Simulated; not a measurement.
# Decaying states in the gap of In2S3, part 2 of 2

Aim: the decay constants that govern tunnelling through In2S3.

PBE DFT, plane waves, PAW files (the session's first sound run).

So far, gap on path (eV): step 2 (the bulk crystal and its band edges, PBE) 1.18; step 6 (PBEsol) 1.08.

### 7. Complex bands at another level

This step: PBEsol DFT, plane waves, PAW files; complex bands by layer matching along the plane's normal.

The complex bands at that level, over its own gap, at (0, 0) and (0.5, 0).

The input, input.yaml:

```yaml
crystal:
  lattice:
    - [6.8624553422, 0.0, 0.0]
    - [-2.2828656602, 6.5231930623, 0.0]
    - [-1.1414328301, 3.2615965312, 5.97831375]
  atoms:
    - { symbol: In, position: [0.0021252, 0.18540614, 0.83353717] }
    - { symbol: In, position: [0.5021252, 0.01894331, 0.16646283] }
    - { symbol: In, position: [0.4985963, 0.33084749, 0.4851885] }
    - { symbol: In, position: [0.9985963, 0.81603599, 0.5148115] }
    - { symbol: S, position: [0.14336918, 0.5491894, 0.83972391] }
    - { symbol: S, position: [0.11558199, 0.85944389, 0.16308485] }
    - { symbol: S, position: [0.61558199, 0.02252874, 0.83691515] }
    - { symbol: S, position: [0.11165032, 0.21393339, 0.48696096] }
    - { symbol: S, position: [0.64336918, 0.38891331, 0.16027609] }
    - { symbol: S, position: [0.61165032, 0.70089435, 0.51303904] }
kpoints:
  mp_grid: { grid: [4, 4, 4] }
scf:
  occupations: { method: fixed }
hamiltonian:
  xc: pbesol
output:
  eigenvalues: true
  transmission:
    leads: [[0, 0]]
    kpoints: [[0.0, 0.0], [0.5, 0.0]]
    e_range: [-1.0, 2.08]
    de: 0.05
```

The run is started by

```sh
dft run input.yaml --threads 2 --pin off --max-ram 4096MiB --backend cpu --events-out ev --progress --plain --runs-dir out
```

It took 7.1 min on 2 threads of Arm Neoverse N1, shared host; peak memory 1.8 GiB; 11 min of CPU time.

This step gave:

```yaml
level_to_which_the_leads_are_filled: 0.5406 eV from the Fermi level
decay_constant_at_the_filling_level_zone_centre: 0.1260 Å⁻¹
decay_constant_at_the_filling_level_slowest_listed_point: 0.126 Å⁻¹
```

K parallel (0, 0); values up to 1.5 1/Å, a degenerate pair printed once or twice; energies at which all values exceed this have no row. Table of Im kz of the slowest decaying states by energy, zero at the highest filled level on the SCF mesh:

```tsv
energy (eV)	decay 1 (Å⁻¹)	decay 2 (Å⁻¹)	decay 3 (Å⁻¹)	decay 4 (Å⁻¹)
-1.00	0.0149	0.236	0.274	0.294
-0.90	0.0418	0.242	0.283	0.309
-0.75	0.135	0.240	0.251	0.271
-0.65	0.161	0.204	0.305	0.305
-0.50	0.127	0.216	0.303	0.406
-0.40	0.124	0.196	0.307	0.349
-0.25	0.183	0.221	0.297	0.320
-0.15	0.0548	0.201	0.237	0.237
0.00	0.00721	0.0938	0.220	0.270
0.10	0.112	0.179	0.227	0.285
0.20	0.121	0.212	0.233	0.291
0.35	0.128	0.230	0.240	0.294
0.45	0.128	0.236	0.242	0.295
0.60	0.124	0.242	0.244	0.294
0.70	0.117	0.243	0.245	0.293
0.85	0.0987	0.243	0.244	0.290
0.95	0.0782	0.241	0.243	0.287
1.05	0.0398	0.238	0.241	0.284
1.20	0.231	0.237	0.279	0.650
1.30	0.226	0.232	0.275	0.665
1.45	0.215	0.223	0.267	0.658
1.55	0.206	0.216	0.262	0.653
1.70	0.189	0.202	0.252	0.643
1.80	0.174	0.190	0.245	0.636
1.95	0.144	0.168	0.233	0.621
2.05	0.111	0.148	0.224	0.608
```

K parallel (0, 0). The Re kz of states that move upwards by energy, zero at the highest filled level on the SCF mesh:

```tsv
energy (eV)	channel 1 (Å⁻¹)	channel 2 (Å⁻¹)	channel 3 (Å⁻¹)
-1.00	-0.156	-0.0881	-
-0.85	-0.409	-	-
-0.70	-0.274	-	-
-0.55	-0.108	-	-
-0.40	-0.135	-	-
-0.25	-0.0552	-	-
-0.15	-	-	-
0.00	-	-	-
0.15	-	-	-
0.30	-	-	-
0.45	-	-	-
0.60	-	-	-
0.75	-	-	-
0.90	-	-	-
1.05	-	-	-
1.20	0.0838	-	-
1.30	0.119	-	-
1.45	0.165	-	-
1.60	0.210	-	-
1.75	0.256	-	-
1.90	0.308	-	-
2.05	0.378	-	-
```

K parallel (0.5, 0); values up to 1.5 1/Å, a degenerate pair printed once or twice; energies at which all values exceed this have no row. Table of Im kz of the slowest decaying states by energy, zero at the highest filled level on the SCF mesh:

```tsv
energy (eV)	decay 1 (Å⁻¹)	decay 2 (Å⁻¹)	decay 3 (Å⁻¹)	decay 4 (Å⁻¹)
-1.00	0.252	0.301	0.416	0.421
-0.85	0.0842	0.277	0.361	0.405
-0.70	0.171	0.285	0.441	0.958
-0.55	0.116	0.232	0.270	0.470
-0.40	0.289	0.317	0.492	0.876
-0.25	0.129	0.299	0.299	0.432
-0.10	0.187	0.306	0.523	0.574
0.00	0.206	0.310	0.529	0.657
0.05	0.213	0.311	0.532	0.661
0.20	0.228	0.314	0.536	0.673
0.35	0.239	0.317	0.538	0.682
0.50	0.246	0.318	0.538	0.687
0.70	0.251	0.317	0.537	0.691
0.85	0.252	0.316	0.534	0.692
1.00	0.251	0.314	0.530	0.691
1.15	0.248	0.311	0.524	0.690
1.30	0.243	0.307	0.517	0.687
1.45	0.235	0.302	0.509	0.683
1.60	0.224	0.296	0.296	0.500
1.75	0.210	0.289	0.488	0.672
1.90	0.191	0.281	0.476	0.666
2.05	0.165	0.272	0.461	0.658
```

At the listed wavevectors the last open channel is at -0.05 eV and the next at +1.10 eV on the grid. At +0.55 eV, the grid energy nearest the filling level (the middle of the gap on the SCF mesh), the slowest state at the listed wavevectors decays with κ = 0.126 Å⁻¹, its amplitude falling by e over 7.9 Å; the first such run, plane (010), gave 0.136 Å⁻¹.

### 8. The same cell, other settings

This step: PBE DFT, plane waves, PAW files; complex bands by layer matching along the plane's normal; changed: magnetization = {"spin_polarized": true, "spin_orbit": true}, hamiltonian.pseudopotentials = {"kind": "nc"}, scf.max_iter = 75.

This run repeats an earlier one, its twin (the complex run, plane (010)), with four settings changed (scf.max_iter, hamiltonian.pseudopotentials.kind, magnetization.spin_polarized, magnetization.spin_orbit; files written aside). The setting was drawn as a possible misstep, on purpose. Where the input is shown as a difference, that is against the step before, not the twin.

input.yaml, as its differences from that of step 7:

```diff
@@ -20,4 +20,6 @@
   occupations: { method: fixed }
+  max_iter: 75
 hamiltonian:
-  xc: pbesol
+  xc: pbe
+  pseudopotentials: { kind: nc }
 output:
@@ -27,3 +29,6 @@
     kpoints: [[0.0, 0.0], [0.5, 0.0]]
-    e_range: [-1.0, 2.08]
+    e_range: [-1.0, 2.18]
     de: 0.05
+magnetization:
+  spin_polarized: true
+  spin_orbit: true
```

Run time: 0.02 s. Hardware: 2 threads; peak memory 0.06 GiB.

The program refused the input before any cycle.

The program's message: “Error: 2 input errors — fix all and re-run”

The change that led to it: magnetization and hamiltonian.pseudopotentials = {"kind": "nc"}.

### 9. Results

* band gap: 1.18 eV
* least decay constant at mid-gap, normal to (010): 0.136 Å⁻¹
* least decay constant at mid-gap, normal to (001): 0.121 Å⁻¹
* least decay constant on a mesh, normal to (010): 0.136 Å⁻¹
* least decay constant, PBEsol: 0.126 Å⁻¹

In words: With PBE, the slowest decay at the wavevectors tried is κ = 0.121 Å⁻¹, normal to (001). Through such a film the transmission near mid-gap falls as exp(−2κd), a factor of ten every 9.5 Å. The directions tried decay at nearly the same rate. A free electron under a barrier of half the gap would need a mass of 0.094 mₑ to decay at this rate. With PBEsol the gap goes from 1.18 to 1.08 eV and the decay constant, over the first 2 listed wavevectors, from 0.136 to 0.126 Å⁻¹. A semilocal functional narrows gaps, so real decay constants are likely larger.

[Logs are printed without paths, hosts, clocks, repeated set-up lines and the standing remarks that a program may print on its own settings, such as how far it seeks lower states.]

[Hosts, paths, dates, database ids (printed as entryN), source tags and the programs' standing remarks are cut or masked in the printed files.]
